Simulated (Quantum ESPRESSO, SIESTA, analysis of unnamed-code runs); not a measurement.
# H_i (antibonding, by As) in AlAs (F-43m): levels and formation energies (SIESTA), part 2 of 3

Question: at which Fermi levels does H_i (antibonding, by As) in AlAs (F-43m) change its charge? Model: a cell of 54 host atoms with 1 H put in.

SIESTA 5.4.2; SIESTA numerical-orbital DFT, PBEsol, DZP basis, PseudoDojo 0.4.1 potentials converted to PSML; charged supercells in a uniform background, point-charge correction with alignment at far sites; the defect is named by its starting site, which the atom put in leaves on relaxing, at some charges or all.

So far. Step 2 (Band edges): The gap at this level is 1.52 eV.

## (3) Relaxing each charge state

Level of this step: SIESTA numerical-orbital DFT, PBEsol, DZP basis, PseudoDojo 0.4.1 potentials converted to PSML; relaxation of all atoms of a defect supercell (SIESTA).

Each state starts from the atoms near the defect displaced at random, so that no symmetry of the ideal site is imposed. An odd electron count needs spin polarisation, and the total moment is held fixed to keep the state apart from its neighbours in spin. Charge 0 is shown in full.

defect.fdf reads:

```
SystemName                      Al27As27H
SystemLabel                     defect
NumberOfSpecies                 3
NumberOfAtoms                   55
%block ChemicalSpeciesLabel
  1   13 Al
  2   33 As
  3    1 H
%endblock ChemicalSpeciesLabel
LatticeConstant                 1.0 Ang
%block LatticeVectors
     0.007860000     8.549952000     8.549952000
     8.549952000     0.007860000     8.549952000
     8.549952000     8.549952000     0.007860000
%endblock LatticeVectors
AtomicCoordinatesFormat         Fractional
%block AtomicCoordinatesAndAtomicSpecies
     0.000022914     0.000022914     0.000022914  1
     0.083308958     0.083308958     0.083308958  2
     0.000022914     0.000022914     0.333356247  1
     0.083308958     0.083308958     0.416642292  2
     0.000022914     0.000022914     0.666689580  1
     0.083308958     0.083308958     0.749975625  2
     0.000022914     0.333356247     0.000022914  1
     0.083308958     0.416642292     0.083308958  2
     0.000022914     0.333356247     0.333356247  1
     0.086050903     0.411709199     0.417780249  2
     0.000022914     0.333356247     0.666689580  1
     0.083308958     0.416642292     0.749975625  2
     0.000022914     0.666689580     0.000022914  1
     0.083308958     0.749975625     0.083308958  2
     0.000022914     0.666689580     0.333356247  1
     0.083144441     0.749503152     0.412853684  2
     0.000022914     0.666689580     0.666689580  1
     0.083308958     0.749975625     0.749975625  2
     0.333356247     0.000022914     0.000022914  1
     0.416642292     0.083308958     0.083308958  2
     0.333356247     0.000022914     0.333356247  1
     0.415676163     0.087116393     0.417935720  2
     0.333356247     0.000022914     0.666689580  1
     0.416642292     0.083308958     0.749975625  2
     0.333356247     0.333356247     0.000022914  1
     0.415719662     0.412576383     0.084323679  2
     0.335674283     0.336330869     0.328973388  1
     0.412977514     0.419978752     0.419000792  2
     0.331059822     0.329875819     0.669302269  1
     0.416642292     0.416642292     0.749975625  2
     0.332127976     0.663245193     0.004592239  1
     0.419712182     0.745305092     0.083178759  2
     0.332401937     0.665908462     0.330277454  1
     0.418062799     0.745723361     0.420310981  2
     0.333356247     0.666689580     0.666689580  1
     0.416642292     0.749975625     0.749975625  2
     0.666689580     0.000022914     0.000022914  1
     0.749975625     0.083308958     0.083308958  2
     0.666689580     0.000022914     0.333356247  1
     0.752792995     0.085639100     0.416014185  2
     0.666689580     0.000022914     0.666689580  1
     0.749975625     0.083308958     0.749975625  2
     0.663886061     0.338211858    -0.000407316  1
     0.753895398     0.417157408     0.083180712  2
     0.665513384     0.338058275     0.330084454  1
     0.750745762     0.417163089     0.420026948  2
     0.666689580     0.333356247     0.666689580  1
     0.749975625     0.416642292     0.749975625  2
     0.666277624     0.662129542     0.001837655  1
     0.749975625     0.749975625     0.083308958  2
     0.666689580     0.666689580     0.333356247  1
     0.749975625     0.749975625     0.416642292  2
     0.666689580     0.666689580     0.666689580  1
     0.749975625     0.749975625     0.749975625  2
     0.467923776     0.464033598     0.264008070  3
%endblock AtomicCoordinatesAndAtomicSpecies
%block kgrid.MonkhorstPack
    2   0   0  0.50
    0   2   0  0.50
    0   0   2  0.50
%endblock kgrid.MonkhorstPack
XC.Functional                   GGA
XC.Authors                      PBEsol
PAO.BasisSize                   DZP
PAO.EnergyShift                 0.005 Ry
Mesh.Cutoff                     300 Ry
Spin                            polarized
%block DM.InitSpin
    27   0.200
    28   0.200
    33   0.200
    45   0.200
    55   0.200
%endblock DM.InitSpin
Spin.Fix                        true
Spin.Total                      1.0
OccupationFunction              FD
ElectronicTemperature           0.01 eV
MaxSCFIterations                150
SCF.MustConverge                true
SCF.Mixer.Method                Pulay
SCF.Mixer.Weight                0.1
SCF.Mixer.History               10
SCF.DM.Tolerance                3.0e-4
SCF.H.Tolerance                 3.0e-3 eV
WriteForces                     true
Charge.Mulliken                 end
SaveRho                         true
SaveElectrostaticPotential      true
Charge.Hirshfeld                end
Charge.Voronoi                  end
MD.TypeOfRun                    Broyden
MD.Steps                        90
MD.MaxForceTol                  0.04 eV/Ang
MD.MaxDispl                     0.15 Ang
WriteCoorStep                   true
AtomCoorFormatOut               Fractional
```

Run with:

```bash
OMP_NUM_THREADS=1 siesta defect.fdf > defect.out
```

Output:

```text
Version         : 5.4.2

                           ***********************
                           *  WELCOME TO SIESTA  *
                           ***********************

[...]
reinit: Reading from file defect.fdf

reinit: -----------------------------------------------------------------------
reinit: System Name: Al27As27H
reinit: -----------------------------------------------------------------------
reinit: System Label: defect
reinit: -----------------------------------------------------------------------

[...]
initatom: Reading input for the pseudopotentials and atomic orbitals ----------
Species number:   1 Atomic number:   13 Label: Al
Species number:   2 Atomic number:   33 Label: As
Species number:   3 Atomic number:    1 Label: H

[... pseudopotential checks and orbital generation ...]

prinput: Basis input

PAO.BasisType split

%block ChemicalSpeciesLabel
    1   13 Al                      # Species index, atomic number, species label
    2   33 As                      # Species index, atomic number, species label
    3    1 H                       # Species index, atomic number, species label
%endblock ChemicalSpeciesLabel

%block PAO.Basis                 # Define Basis set
# WARNING: This information might be incomplete!
Al                    2                    # Species label, number of l-shells
 n=3   0   2                         # n, l, Nzeta
   6.641      4.635
   1.000      1.000
 n=3   1   2 P   1                   # n, l, Nzeta, Polarization, NzetaPol
   8.738      6.223
   1.000      1.000
As                    4                    # Species label, number of l-shells
 n=4   0   2                         # n, l, Nzeta
   5.233      3.543
   1.000      1.000
 n=4   1   2                         # n, l, Nzeta
   6.885      4.743
   1.000      1.000
 n=3   2   1                         # n, l, Nzeta
   2.743
   1.000
 n=4   2   1                         # n, l, Nzeta
   6.885
   1.000
H                     1                    # Species label, number of l-shells
 n=1   0   2 P   1                   # n, l, Nzeta, Polarization, NzetaPol
   5.796      3.744
   1.000      1.000
%endblock PAO.Basis

prinput: ----------------------------------------------------------------------

coor:   Atomic-coordinates input format  =     Fractional

[...]
siesta: System type = bulk

initatomlists: Number of atoms, orbitals, and projectors:     55   842   977

[... echo of the settings ...]

siesta: k-grid: Number of k-points = 4
siesta: k-points from Monkhorst-Pack grid
siesta: k-cutoff (effective) =    12.080 Ang
siesta: k-point supercell and displacements
siesta: k-grid:     2     0     0      0.500
siesta: k-grid:     0     2     0      0.500
siesta: k-grid:     0     0     2      0.500

diag: Algorithm                                     = D&C
diag: Absolute tolerance                            =  0.100E-15
diag: Orthogonalization factor                      =  0.100E-05

superc: Internal auxiliary supercell:     3 x     3 x     3  =      27
superc: Number of atoms, orbitals, and projectors:   1485  22734  26379

                     ====================================
                        Begin Broyden opt. move =      0
                     ====================================

[...]
superc: Internal auxiliary supercell:     3 x     3 x     3  =      27
superc: Number of atoms, orbitals, and projectors:   1485  22734  26379

outcell: Unit cell vectors (Ang):
        0.007860    8.549952    8.549952
        8.549952    0.007860    8.549952
        8.549952    8.549952    0.007860

outcell: Cell vector modules (Ang)   :   12.091461   12.091461   12.091461
outcell: Cell angles (23,13,12) (deg):     59.9392     59.9392     59.9392
outcell: Cell volume (Ang**3)        :   1248.3080
[...]
Initializing Density Matrix...

[...]
DM filled with atomic data (user-defined):

InitMesh: MESH = 108 x 108 x 108 = 1259712
InitMesh: Mesh cutoff (required, used) =   300.000   330.434 Ry

[...]
iscf     Eharris(eV)        E_KS(eV)     FreeEng(eV)     dDmax     Ef_up Ef_dn(eV) dHmax(eV)
   scf:    1   -79510.370949   -79549.778972   -79549.778974  0.738827 -3.795055 -5.499922  1.301471
[...]
scf:    2   -79550.713640   -79550.261583   -79550.261584  0.003582 -3.802711 -5.450970  1.117519
[...]
scf:    3   -79551.563113   -79551.016580   -79551.016581  0.013460 -3.807726 -5.314674  0.758082
[...]
scf:    4   -79551.177106   -79551.113026   -79551.113030  0.011874 -3.784048 -5.256544  0.278245
[...]
scf:    5   -79551.132438   -79551.124426   -79551.124428  0.003832 -3.786769 -5.225464  0.192434
[...]
scf:    6   -79551.126957   -79551.126950   -79551.126953  0.003707 -3.775369 -5.216085  0.146040
[...]
scf:    7   -79551.128334   -79551.127985   -79551.127987  0.001620 -3.779778 -5.211244  0.029090
[...]
scf:    8   -79551.128201   -79551.128111   -79551.128113  0.000301 -3.779987 -5.212430  0.014370
[...]
scf:    9   -79551.128179   -79551.128148   -79551.128150  0.000231 -3.780308 -5.213138  0.014387
[...]
scf:   10   -79551.128187   -79551.128169   -79551.128170  0.000205 -3.781092 -5.213333  0.005773
[...]
spin moment: {S} , |S| = {        0.0        0.0    1.00000 }     1.00000

[...]
scf:    4   -79551.854453   -79551.854364   -79551.854364  0.000703 -4.623139 -5.199083  0.007880
[...]
scf:    5   -79551.854408   -79551.854387   -79551.854387  0.000365 -4.623645 -5.200062  0.005874
[...]
scf:    6   -79551.854395   -79551.854391   -79551.854391  0.000104 -4.623919 -5.200473  0.005186
[...]
scf:    7   -79551.854400   -79551.854395   -79551.854395  0.000182 -4.624404 -5.201193  0.003601
[...]
scf:    8   -79551.854399   -79551.854397   -79551.854397  0.000157 -4.624583 -5.201527  0.001490
     spin moment: {S} , |S| = {        0.0        0.0    1.00000 }     1.00000

SCF Convergence by DM+H criterion
[...]
SCF cycle converged after 8 iterations

[...]
siesta: E_KS(eV) =           -79551.8544

siesta: Atomic forces (eV/Ang):
     1    0.007555   -0.000197   -0.002766
     2    0.003113    0.003394   -0.000259
     3   -0.000164    0.001317   -0.003298
     4    0.000204    0.003611   -0.003638
     5    0.005644   -0.001066   -0.000891
     6    0.001708    0.001378   -0.003625
     7   -0.002851    0.007366    0.005979
     8    0.005495    0.000665   -0.000072
     9   -0.002371    0.004898   -0.002364
    10   -0.015396    0.007762   -0.000812
[...]
51   -0.000658   -0.000760   -0.003001
    52    0.002217    0.004216   -0.004836
    53    0.004014    0.003549   -0.003037
    54   -0.003435    0.000522    0.003058
    55   -0.016545   -0.032748    0.030224
   Tot   -0.060085   -0.070071    0.074503
   Max    0.032748
   Res    0.006817    sqrt( Sum f_i^2 / 3N )
   Max    0.032748    constrained

Stress tensor Voigt[x,y,z,yz,xz,xy] (kbar):       -1.04       -1.01       -0.98        0.41        0.50        0.23
[...]
outcoor: Relaxed atomic coordinates (fractional):
    0.00003381   -0.00041541    0.00045648   1       1  Al
    0.08276195    0.08273677    0.08447443   2       2  As
   -0.00039727   -0.00042288    0.33445677   1       3  Al
    0.08296053    0.08340827    0.41714077   2       4  As
   -0.00001984   -0.00028401    0.66715285   1       5  Al
    0.08319467    0.08312187    0.75047448   2       6  As
    0.00022863    0.33242114    0.00136572   1       7  Al
    0.08287997    0.41641215    0.08437038   2       8  As
   -0.00060073    0.33346733    0.33434868   1       9  Al
    0.08229349    0.41692344    0.41796157   2      10  As
   -0.00065991    0.33311330    0.66796161   1      11  Al
    0.08220212    0.41625667    0.75181672   2      12  As
   -0.00009654    0.66640060    0.00062693   1      13  Al
    0.08337645    0.74965410    0.08380660   2      14  As
   -0.00008663    0.66703133    0.33389242   1      15  Al
    0.08283068    0.74952842    0.41838239   2      16  As
   -0.00091729    0.66617058    0.66839060   1      17  Al
    0.08312452    0.74969196    0.75065186   2      18  As
    0.33245316    0.00024320    0.00150357   1      19  Al
    0.41674762    0.08280537    0.08422697   2      20  As
[...]
0.66595784    0.33203409    0.33541124   1      45  Al
    0.74938649    0.41636212    0.41770035   2      46  As
    0.66666123    0.33309986    0.66769746   1      47  Al
    0.74942027    0.41630450    0.75154184   2      48  As
    0.66545536    0.66598260    0.00190946   1      49  Al
    0.74984812    0.74963358    0.08390797   2      50  As
    0.66654023    0.66641437    0.33396513   1      51  Al
    0.74990818    0.74959040    0.41729309   2      52  As
    0.66651777    0.66636070    0.66738483   1      53  Al
    0.74914291    0.74929600    0.75174480   2      54  As
    0.49612243    0.49017330    0.18401831   3      55  H

[...]
siesta: Final energy (eV):
siesta:  Band Struct. =  -12914.849365
siesta:       Kinetic =   56572.048176
siesta:       Hartree =   27669.357298
[...]
siesta:         Exch. =  -17005.319794
siesta:         Corr. =   -1074.623687
[...]
siesta:   Exch.-corr. =  -18079.943481
siesta:  Ion-electron = -112277.803200
siesta:       Ion-ion =  -33435.513190
[...]
siesta:         Total =  -79551.854397
siesta:      Fermi_up =      -4.624583
siesta:      Fermi_dn =      -5.201527

siesta: Stress tensor (static) (eV/Ang**3):
siesta:    -0.000648    0.000140    0.000310
siesta:     0.000140   -0.000631    0.000253
siesta:     0.000310    0.000253   -0.000611

siesta: Cell volume =       1248.307959 Ang**3

siesta: Pressure (static):
siesta:                Solid            Molecule  Units
siesta:           0.00000686          0.00000755  Ry/Bohr**3
siesta:           0.00062970          0.00069298  eV/Ang**3
siesta:           1.00888414          1.11027683  kBar

[...]
mulliken: Qtot =      244.000

[...]
mulliken: Qtot =      243.000

Mulliken Atomic Populations:
Atom #   charge [q] valence [e]      Sz [e]  Species
     1    -0.458829    3.458829    0.001489  Al
     2     0.461598   14.538402    0.006469  As
     3    -0.459234    3.459234    0.002332  Al
     4     0.459708   14.540292   -0.000421  As
     5    -0.464266    3.464266   -0.000206  Al
     6     0.459832   14.540168   -0.000540  As
     7    -0.458410    3.458410    0.049893  Al
     8     0.461444   14.538556    0.008431  As
     9    -0.458501    3.458501    0.002113  Al
    10     0.458229   14.541771    0.002152  As
    11    -0.459318    3.459318    0.002449  Al
    12     0.462689   14.537311    0.010478  As
    13    -0.458929    3.458929    0.001131  Al
    14     0.458747   14.541253    0.001079  As
    15    -0.458907    3.458907    0.000767  Al
    16     0.458461   14.541539    0.001618  As
    17    -0.459713    3.459713    0.002165  Al
    18     0.460288   14.539712   -0.000502  As
    19    -0.457826    3.457826    0.042405  Al
    20     0.461793   14.538207    0.007450  As
[...]
45    -0.409663    3.409663    0.002599  Al
    46     0.458215   14.541785    0.002218  As
    47    -0.459154    3.459154    0.001992  Al
    48     0.458813   14.541187    0.001404  As
    49    -0.428986    3.428986    0.000336  Al
    50     0.458227   14.541773    0.001139  As
    51    -0.459430    3.459430    0.000551  Al
    52     0.456106   14.543894    0.000355  As
    53    -0.459569    3.459569    0.000462  Al
    54     0.459030   14.540970    0.001064  As
    55    -0.343931    1.343931    0.591324  H
 Total    -0.000000                1.000000

[...]
Job completed
```

The steps and moves of this run count from the displaced start.

Relaxation path:

```
step  energy less that of the first step (eV)  largest force (eV/Å)
   0                                   0.0000                2.6804
   1                                  -0.2702                1.7492
   2                                  -0.4899                1.0110
   3                                  -0.5660                0.6904
   4                                  -0.6306                0.4263
   5                                  -0.6454                0.3494
   6                                  -0.6689                0.2330
   7                                  -0.6844                0.1924
   8                                  -0.6913                0.1633
   9                                  -0.6986                0.1402
  10                                  -0.7085                0.1133
  11                                  -0.7144                0.0939
  12                                  -0.7202                0.0766
  13                                  -0.7215                0.0701
  14                                  -0.7262                0.0475
```

The atoms that moved most (Å, the mean shift of all atoms taken out):

```
atom      dx      dy      dz  length
 H55  -0.459  -0.441   0.463   0.787
Al27   0.027   0.032  -0.062   0.075
Al45  -0.005   0.051  -0.049   0.071
Al33   0.043   0.054  -0.002   0.069
As16   0.048   0.046  -0.004   0.067
As32   0.063  -0.015   0.002   0.064
As40  -0.011  -0.008  -0.060   0.061
Al29   0.043   0.034   0.017   0.057
```

Neighbours of H55 at the end:

```
atom  distance (Å)
As28         2.341
As44         2.508
As26         2.509
As32         2.567
Al45         2.748
Al27         2.749
Al33         2.798
Al43         2.906
Al49         2.952
Al31         2.953
```

(Part 2 of 3 ends here.)

[Logs are printed without paths, hosts, clocks, repeated set-up lines and the standing remarks that a program may print on its own settings, such as how far it seeks lower states.]

[Hosts, paths, dates, database ids (printed as entryN), source tags and the programs' standing remarks are cut or masked in the printed files.]

[For some hosts the program warned that the k-mesh of the response run may be too coarse for force constants and the static dielectric constant; such warnings are not shown here.]

[Charge tables in the logs are Mulliken or Hirshfeld populations, whose sizes and signs can differ; where basis functions stand at a vacancy, SIESTA counts their charge against the missing atom's valence.]

[In relaxation paths of CP2K, step 0 can be the structure after the first move, since the trajectory file begins there, and the last row can be the final structure solved once more.]

[This study's Quantum ESPRESSO runs used version 7.5.]
